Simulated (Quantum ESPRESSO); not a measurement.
# Angle-resolved view of monolayer T-TaS2, part 13 of 13

Aim: the bands that angle-resolved photoemission would see on monolayer T-TaS2, and the vacuum level. The plain 1×1 cell leaves out the charge-density wave that the real sheet forms.

Quantum ESPRESSO 7.5; DFT, PBE, plane waves, ultrasoft GBRV pseudopotentials, scalar-relativistic (the session's first sound run).

So far, work function, upper face (eV): step 7 (planar potential and vacuum level) 5.01; step 10 (with spin–orbit coupling: planar potential) 5.01; step 13 (with PBEsol: planar potential) 5.06.

### 16. Constant-energy maps

The bands are solved at chosen points on the fixed potential, and their plane-wave coefficients give each state's share by layer.

The input, bands.in:

```
&control
  calculation = 'bands'
  prefix = 'pes'
  outdir = './tmp'
  pseudo_dir = './pp'
  verbosity = 'high'
/
&system
  ibrav = 0
  nat = 3
  ntyp = 2
  ecutwfc = 40.0
  ecutrho = 200.0
  occupations = 'smearing'
  nbnd = 21
  smearing = 'fd'
  degauss = 0.00147
  nspin = 2
  starting_magnetization(2) = -0.046
/
&electrons
  conv_thr = 1.8e-08
  mixing_beta = 0.3
  electron_maxstep = 120
  mixing_mode = 'local-TF'
  diago_full_acc = .true.
/
ATOMIC_SPECIES
S 32.0600 s_pbe_v1.4.uspp.F.UPF
Ta 180.9479 ta_pbe_v1.uspp.F.UPF
CELL_PARAMETERS angstrom
 3.350000240 0.000000000 0.000000000
 -1.675000120 2.901183960 0.000000000
 0.000000000 0.000000000 17.930001930
ATOMIC_POSITIONS crystal
S 0.333333330 0.666666670 0.585496010
Ta 0.000000000 0.000000000 0.500000000
S 0.666666670 0.333333330 0.414503990
K_POINTS crystal
122
 0.28395390 -0.26209080 0.00000000 1
 0.35555850 -0.29789310 0.00000000 1
 0.42716310 -0.33369540 0.00000000 1
 0.49876770 -0.36949770 0.00000000 1
 -0.42962770 -0.40530000 0.00000000 1
 -0.35802300 -0.44110230 0.00000000 1
 ! [... 114 more points ...]
 -0.07160460 0.03580230 0.00000000 1
 0.00000000 0.00000000 0.00000000 1
```

Command:

```sh
> OMP_NUM_THREADS=1 mpirun -n 4 pw.x -nk 4 -in bands.in > bands.out
```

The log of the run:

```text
[banner, memory and clock lines left out]
Program PWSCF v.7.5 starts

          URL

     Atomic positions and unit cell read from directory:
     ./tmp/pes.save/

     Message from routine setup:
     using ibrav=0 with symmetry is DISCOURAGED, use correct ibrav instead

     G-vector sticks info

     bravais-lattice index     =            0
     lattice parameter (alat)  =       6.3306  a.u.
     unit-cell volume          =    1175.9722 (a.u.)^3
     number of atoms/cell      =            3
     number of atomic types    =            2
     number of electrons       =        25.00
     number of Kohn-Sham states=           21
     kinetic-energy cutoff     =      40.0000  Ry
     charge density cutoff     =     200.0000  Ry
     Exchange-correlation= SLA  PW   PBE  PBE
                           (   1   4   3   4   0   0   0)

     celldm(1)=   6.330583  celldm(2)=   0.000000  celldm(3)=   0.000000
     celldm(4)=   0.000000  celldm(5)=   0.000000  celldm(6)=   0.000000

     crystal axes: (cart. coord. in units of alat)
               a(1) = (   1.000000   0.000000   0.000000 )
               a(2) = (  -0.500000   0.866025   0.000000 )
               a(3) = (   0.000000   0.000000   5.352239 )

     reciprocal axes: (cart. coord. in units 2 pi/alat)
               b(1) = (  1.000000  0.577351 -0.000000 )
               b(2) = (  0.000000  1.154701  0.000000 )
               b(3) = (  0.000000 -0.000000  0.186838 )

     PseudoPot. # 1 for S  read from file:
     ./pp/s_pbe_v1.4.uspp.F.UPF
     Pseudo is Ultrasoft + core correction, Zval =  6.0
     Generated by new atomic code, or converted to UPF format
     Using radial grid of  907 points,  6 beta functions with:
                l(1) =   0
                l(2) =   0
                l(3) =   1
                l(4) =   1
                l(5) =   2
                l(6) =   2
     Q(r) pseudized with  8 coefficients,  rinner =    1.300   1.300   1.300
                                                       1.300   1.300

     PseudoPot. # 2 for Ta read from file:
     ./pp/ta_pbe_v1.uspp.F.UPF
     Pseudo is Ultrasoft + core correction, Zval = 13.0
     Generated by new atomic code, or converted to UPF format
     Using radial grid of  921 points,  7 beta functions with:
                l(1) =   0
                l(2) =   0
                l(3) =   1
                l(4) =   1
                l(5) =   2
                l(6) =   2
                l(7) =   3
     Q(r) pseudized with  6 coefficients,  rinner =    1.300   1.300   1.300
                                                       1.300   1.300   1.300
                                                       1.300

     atomic species   valence    mass     pseudopotential
     S                 6.00    32.06000     S ( 1.00)
     Ta               13.00   180.94790     Ta( 1.00)

     Starting magnetic structure
     atomic species   magnetization
     S               0.000
     Ta             -0.046

     12 Sym. Ops., with inversion, found

                                    s                        frac. trans.

      isym =  1     identity

 cryst.   s( 1) = (     1          0          0      )
                  (     0          1          0      )
                  (     0          0          1      )

 cart.    s( 1) = (  1.0000000  0.0000000  0.0000000 )
                  (  0.0000000  1.0000000  0.0000000 )
                  (  0.0000000  0.0000000  1.0000000 )

      isym =  2     180 deg rotation - cart. axis [1,0,0]

 cryst.   s( 2) = (     1          0          0      )
                  (    -1         -1          0      )
                  (     0          0         -1      )

 cart.    s( 2) = (  1.0000000  0.0000000  0.0000000 )
                  (  0.0000000 -1.0000000  0.0000000 )
                  (  0.0000000  0.0000000 -1.0000000 )

      isym =  3     120 deg rotation - cryst. axis [0,0,1]

 cryst.   s( 3) = (     0          1          0      )
                  (    -1         -1          0      )
                  (     0          0          1      )

 cart.    s( 3) = ( -0.5000000 -0.8660258  0.0000000 )
                  (  0.8660250 -0.5000000  0.0000000 )
                  (  0.0000000  0.0000000  1.0000000 )

      isym =  4     120 deg rotation - cryst. axis [0,0,-1]

 cryst.   s( 4) = (    -1         -1          0      )
                  (     1          0          0      )
                  (     0          0          1      )

 cart.    s( 4) = ( -0.5000000  0.8660258  0.0000000 )
                  ( -0.8660250 -0.5000000  0.0000000 )
                  (  0.0000000  0.0000000  1.0000000 )

      isym =  5     180 deg rotation - cryst. axis [0,1,0]

 cryst.   s( 5) = (    -1         -1          0      )
[...]
cart.    s( 5) = ( -0.5000000 -0.8660258  0.0000000 )
[...]
isym =  6     180 deg rotation - cryst. axis [1,1,0]

 cryst.   s( 6) = (     0          1          0      )
[...]
cart.    s( 6) = ( -0.5000000  0.8660258  0.0000000 )
[...]
isym =  7     inversion

 cryst.   s( 7) = (    -1          0          0      )
[...]
cart.    s( 7) = ( -1.0000000  0.0000000  0.0000000 )
[...]
isym =  8     inv. 180 deg rotation - cart. axis [1,0,0]

 cryst.   s( 8) = (    -1          0          0      )
[...]
cart.    s( 8) = ( -1.0000000  0.0000000  0.0000000 )
[...]
isym =  9     inv. 120 deg rotation - cryst. axis [0,0,1]

 cryst.   s( 9) = (     0         -1          0      )
[...]
cart.    s( 9) = (  0.5000000  0.8660258  0.0000000 )
[...]
isym = 10     inv. 120 deg rotation - cryst. axis [0,0,-1]

 cryst.   s(10) = (     1          1          0      )
[...]
cart.    s(10) = (  0.5000000 -0.8660258  0.0000000 )
[...]
isym = 11     inv. 180 deg rotation - cryst. axis [0,1,0]

 cryst.   s(11) = (     1          1          0      )
                  (     0         -1          0      )
                  (     0          0          1      )

 cart.    s(11) = (  0.5000000  0.8660258  0.0000000 )
                  (  0.8660250 -0.5000000  0.0000000 )
                  (  0.0000000  0.0000000  1.0000000 )

      isym = 12     inv. 180 deg rotation - cryst. axis [1,1,0]

 cryst.   s(12) = (     0         -1          0      )
                  (    -1          0          0      )
                  (     0          0          1      )

 cart.    s(12) = (  0.5000000 -0.8660258  0.0000000 )
                  ( -0.8660250 -0.5000000  0.0000000 )
                  (  0.0000000  0.0000000  1.0000000 )

[...]
-4.3353  -3.6320  -2.3957  -2.2241  -0.4803   1.8148   2.4889   4.0459
     4.6379   6.0977   6.3972   6.5712   7.1004

          k = 0.4272-0.1387 0.0000 (  5015 PWs)   bands (ev):

   -68.7722 -35.4300 -35.2576 -35.1615 -13.2142 -12.7856  -6.0060  -4.9951
    -4.0683  -3.8075  -2.6317  -2.5788  -0.2994   1.9375   2.8814   4.0109
     5.1889   5.8755   6.3197   7.0821   7.6649

          k = 0.4988-0.1387 0.0000 (  4998 PWs)   bands (ev):

   -68.7708 -35.4474 -35.2773 -35.1555 -13.0973 -12.6175  -6.2734  -4.9557
    -4.0631  -3.8104  -3.0223  -2.7280  -0.0737   2.1352   2.9764   3.9910
     5.2356   6.0093   6.3757   7.7738   8.1074

          k =-0.4296-0.7160 0.0000 (  4996 PWs)   bands (ev):

   -68.7701 -35.4476 -35.2974 -35.1523 -13.0156 -12.5456  -6.2898  -4.9652
    -4.1021  -3.7798  -3.3980  -2.8145   0.1776   2.3352   2.6990   3.9732
     5.1181   6.2880   6.6213   8.2275   8.5950

          k =-0.3580-0.7160 0.0000 (  4989 PWs)   bands (ev):

   -68.7700 -35.4349 -35.3132 -35.1519 -12.9468 -12.6031  -6.0689  -5.0462
    -4.1539  -3.7300  -3.6670  -2.8874   0.4941   2.0065   2.6807   3.8540
     5.2272   6.5467   6.8385   7.9707   8.7068

          k =-0.2864-0.7160 0.0000 (  5003 PWs)   bands (ev):

   -68.7704 -35.4211 -35.3166 -35.1536 -12.8902 -12.7539  -5.7699  -5.1275
    -4.1988  -3.8176  -3.6965  -2.8445   0.8640   1.3931   2.8537   3.6513
     5.4517   6.5834   7.2788   7.5000   8.2159

          k =-0.2148 0.4387 0.0000 (  5011 PWs)   bands (ev):

   -68.7711 -35.4187 -35.3002 -35.1567 -12.9554 -12.8317  -5.7093  -5.1189
    -4.0271  -3.8378  -3.7073  -2.6812   0.7197   1.3165   2.9450   3.5850
     5.4682   6.5979   7.1645   7.3203   7.8635

          k =-0.1432 0.4387 0.0000 (  5016 PWs)   bands (ev):

[...]
5.3220   6.2056   6.6936   7.2308   7.7425

          k =-0.0716 0.4387 0.0000 (  5010 PWs)   bands (ev):

[...]
5.1181   5.7564   6.1694   7.0232   7.6100

          k = 0.0000 0.4387 0.0000 (  5037 PWs)   bands (ev):

[...]
4.8858   5.5592   5.8934   6.9485   7.5292

          k = 0.2840-0.0671 0.0000 (  5040 PWs)   bands (ev):

[...]
4.1021   5.6128   6.0247   6.5960   7.2133

          k = 0.3556-0.0671 0.0000 (  5031 PWs)   bands (ev):

[...]
4.6060   6.1699   6.5555   6.8961   7.1480

          k = 0.4272-0.0671 0.0000 (  5018 PWs)   bands (ev):

[...]
5.1885   6.4457   6.8168   7.1128   7.5528

          k = 0.4988-0.0671 0.0000 (  5001 PWs)   bands (ev):

[...]
5.4377   6.4477   6.9521   7.4779   8.0032

          k =-0.4296-0.6444 0.0000 (  4992 PWs)   bands (ev):

[...]
5.2129   6.5686   7.1232   8.0105   8.8207

          k =-0.3580-0.6444 0.0000 (  4982 PWs)   bands (ev):

[...]
k =-0.2864-0.6444 0.0000 (  4994 PWs)   bands (ev):

[...]
k =-0.2148-0.6444 0.0000 (  4992 PWs)   bands (ev):

[...]
k =-0.1432-0.6444 0.0000 (  5006 PWs)   bands (ev):

[...]
k =-0.0716 0.5103 0.0000 (  5021 PWs)   bands (ev):

[...]
k = 0.0000 0.5103 0.0000 (  5029 PWs)   bands (ev):

[...]
k = 0.2840 0.0045 0.0000 (  5041 PWs)   bands (ev):

[...]
k = 0.3556 0.0045 0.0000 (  5031 PWs)   bands (ev):

[...]
k = 0.4272 0.0045 0.0000 (  5021 PWs)   bands (ev):

[...]
k = 0.4988 0.0045 0.0000 (  5009 PWs)   bands (ev):

[...]
k =-0.4296-0.5728 0.0000 (  4994 PWs)   bands (ev):

[...]
k =-0.3580-0.5728 0.0000 (  4978 PWs)   bands (ev):

[...]
k =-0.2864-0.5728 0.0000 (  4976 PWs)   bands (ev):

[...]
k =-0.2148-0.5728 0.0000 (  4976 PWs)   bands (ev):

[...]
k =-0.1432-0.5728 0.0000 (  5000 PWs)   bands (ev):

[...]
k =-0.0716-0.5728 0.0000 (  5020 PWs)   bands (ev):

[...]
k = 0.0000-0.5728 0.0000 (  5048 PWs)   bands (ev):

[...]
k = 0.2840 0.0761 0.0000 (  5038 PWs)   bands (ev):

[...]
k = 0.3556 0.0761 0.0000 (  5021 PWs)   bands (ev):

[...]
k = 0.4272 0.0761 0.0000 (  5022 PWs)   bands (ev):

[...]
k = 0.4988 0.0761 0.0000 (  5003 PWs)   bands (ev):

[...]
k =-0.4296-0.5012 0.0000 (  4990 PWs)   bands (ev):

[...]
k =-0.3580-0.5012 0.0000 (  4981 PWs)   bands (ev):

[...]
k = 0.0000-0.5012 0.0000 (  5035 PWs)   bands (ev):

[...]
k = 0.2840 0.1477 0.0000 (  5049 PWs)   bands (ev):

[...]
k = 0.3556 0.1477 0.0000 (  5031 PWs)   bands (ev):

[...]
k = 0.4272 0.1477 0.0000 (  5014 PWs)   bands (ev):

[...]
k = 0.4988 0.1477 0.0000 (  5002 PWs)   bands (ev):

[...]
k = 0.0000-0.4296 0.0000 (  5027 PWs)   bands (ev):

[...]
k = 0.2840 0.2193 0.0000 (  5036 PWs)   bands (ev):

[...]
k = 0.3556 0.2193 0.0000 (  5029 PWs)   bands (ev):

[...]
k = 0.0000-0.3580 0.0000 (  5031 PWs)   bands (ev):

[...]
k = 0.3556 0.2909 0.0000 (  5006 PWs)   bands (ev):

[...]
k = 0.4272 0.2909 0.0000 (  5035 PWs)   bands (ev):

[...]
k = 0.4988 0.2909 0.0000 (  5046 PWs)   bands (ev):

[...]
k =-0.1432-0.2864 0.0000 (  5036 PWs)   bands (ev):

[...]
k =-0.0716-0.2864 0.0000 (  5036 PWs)   bands (ev):

[...]
k = 0.0000-0.2864 0.0000 (  5053 PWs)   bands (ev):

[...]
k = 0.2840 0.3625 0.0000 (  5008 PWs)   bands (ev):

[...]
k = 0.3556 0.3625 0.0000 (  5007 PWs)   bands (ev):

[...]
k = 0.4272 0.3625 0.0000 (  5009 PWs)   bands (ev):

[...]
k = 0.4988 0.3625 0.0000 (  5031 PWs)   bands (ev):

[...]
4.9216   5.3365   6.2655   7.5607   8.1504

          k =-0.4296-0.2148 0.0000 (  5029 PWs)   bands (ev):

[...]
5.0366   5.5282   5.7087   7.3554   7.7864

          k =-0.3580-0.2148 0.0000 (  5023 PWs)   bands (ev):

[...]
4.7229   5.6779   6.0836   6.7389   7.3415

          k =-0.2864-0.2148 0.0000 (  5036 PWs)   bands (ev):

[...]
4.4523   6.1071   6.2624   6.5988   6.9895

          k =-0.2148-0.2148 0.0000 (  5038 PWs)   bands (ev):

[...]
4.1738   5.7040   6.1122   6.6831   7.0996

          k =-0.1432-0.2148 0.0000 (  5045 PWs)   bands (ev):

   -68.7782 -35.3025 -35.2195 -35.1880 -13.9791 -13.0929  -5.3531  -4.8654
    -3.8491  -3.0920  -2.5003  -1.8011   0.3085   0.9071   1.9502   3.6648
     3.8475   5.3732   5.7801   6.3561   7.4782

          k =-0.0716-0.2148 0.0000 (  5058 PWs)   bands (ev):

   -68.7793 -35.2814 -35.2109 -35.1927 -14.1259 -13.1115  -5.5287  -4.7444
    -3.6511  -3.0086  -2.1411  -1.7789   0.1531   1.0501   1.6931   3.5442
     3.9303   5.1699   5.5518   6.1450   7.4020

          k = 0.0000-0.2148 0.0000 (  5067 PWs)   bands (ev):

   -68.7797 -35.2750 -35.2066 -35.1945 -14.1772 -13.1175  -5.5962  -4.6952
    -3.5486  -3.0786  -1.9501  -1.6696  -0.0926   1.4027   1.4066   3.4167
     4.1080   5.1001   5.4677   6.0715   7.1763

          k = 0.2840 0.4341 0.0000 (  5005 PWs)   bands (ev):

   -68.7705 -35.4210 -35.3143 -35.1540 -12.8975 -12.7653  -5.7638  -5.1264
    -4.1691  -3.8146  -3.7112  -2.8216   0.8471   1.3778   2.8734   3.6380
[... further rows ...]
```

Run time: 2.1 min. Hardware: 4 MPI ranks of Intel Xeon Platinum 8259CL at 2.50GHz (Skylake/Cascade Lake), shared host; 8.2 min of CPU time.

A(k, E = -0.30 eV), top over kx and ky. Zero: Fermi level; centre [0, 0, 0]; axes [1, 0, 0], [0, 1, 0].

Ten even steps from '_' (0.00 eV⁻¹) to '@' (1.64 eV⁻¹):
```
____::==__________________________==::____
..______________..______..______________..
________________::______::________________
--..____________..______..____________..--
____..@@__________________________@@..____
________..--______..__..______--..________
++__________##____**__**____##__________++
__::..________==____==____==________..::__
______**..____::__________::____..**______
__________..::..__________..::..__________
____________________..____________________
__________..::..__________..::..__________
______**..____::__________::____..**______
__::..________==____==____==________..::__
++__________##____**__**____##__________++
________..--______..__..______--..________
____..@@__________________________@@..____
--..____________..______..____________..--
________________::______::________________
..______________..______..______________..
____::==__________________________==::____
```
Columns: kx (Å⁻¹) from -1.34 to 1.34; rows upwards: ky (Å⁻¹) from -1.34 to 1.34.

A(k, E = -0.80 eV), top over kx and ky. Zero: Fermi level; centre [0, 0, 0]; axes [1, 0, 0], [0, 1, 0].

Ten even steps from '0' (0.00 eV⁻¹) to '9' (5.34 eV⁻¹):
```
000000000000000000000
000000000101000000000
000000000202000000000
000000000101000000000
000000000000000000000
000200000020000002000
000000000000000000000
000300000000000003000
000000000000000000000
000000000000000000000
000000000090000000000
000000000000000000000
000000000000000000000
000300000000000003000
000000000000000000000
000200000020000002000
000000000000000000000
000000000101000000000
000000000202000000000
000000000101000000000
000000000000000000000
```
Columns: kx (Å⁻¹) from -1.34 to 1.34; rows upwards: ky (Å⁻¹) from -1.34 to 1.34.

Levels are drawn here with a half width of 0.08 eV, so heights of A(k,E) don't compare between steps with other widths.

In the map at -0.30 eV the intensity peaks 1.24 Å⁻¹ from the map's centre (the map runs past the first zone), and 9 % of the points pass 30 % of that peak; the grid step of 0.13 Å⁻¹ is coarse against sharp contours.

### 17. Summary of results

```json
{
  "work function": "5.01 eV"
}
```

The Fermi level of monolayer T-TaS2 lies 5.01 eV below the vacuum. This material forms a charge-density wave below an ordering temperature, which the 1×1 cell can't hold. The k-mesh is coarse for a metal, so the DOS at the Fermi level and fine peaks carry mesh artefacts. The in-plane lattice is the parent's, not this functional's own. Small or evenly spaced maxima in the DOS and spectra can be ripples of the k-mesh.

[Logs are printed without paths, hosts, clocks, repeated set-up lines and the standing remarks that a program may print on its own settings, such as how far it seeks lower states.]

[Hosts, paths, dates, database ids (printed as entryN), source tags and the programs' standing remarks are cut or masked in the printed files.]

[Maps of the electrostatic potential energy from the unnamed code leave out the sawtooth potential of an applied field or a dipole correction, so their vacuum need not be flat; work functions include it.]
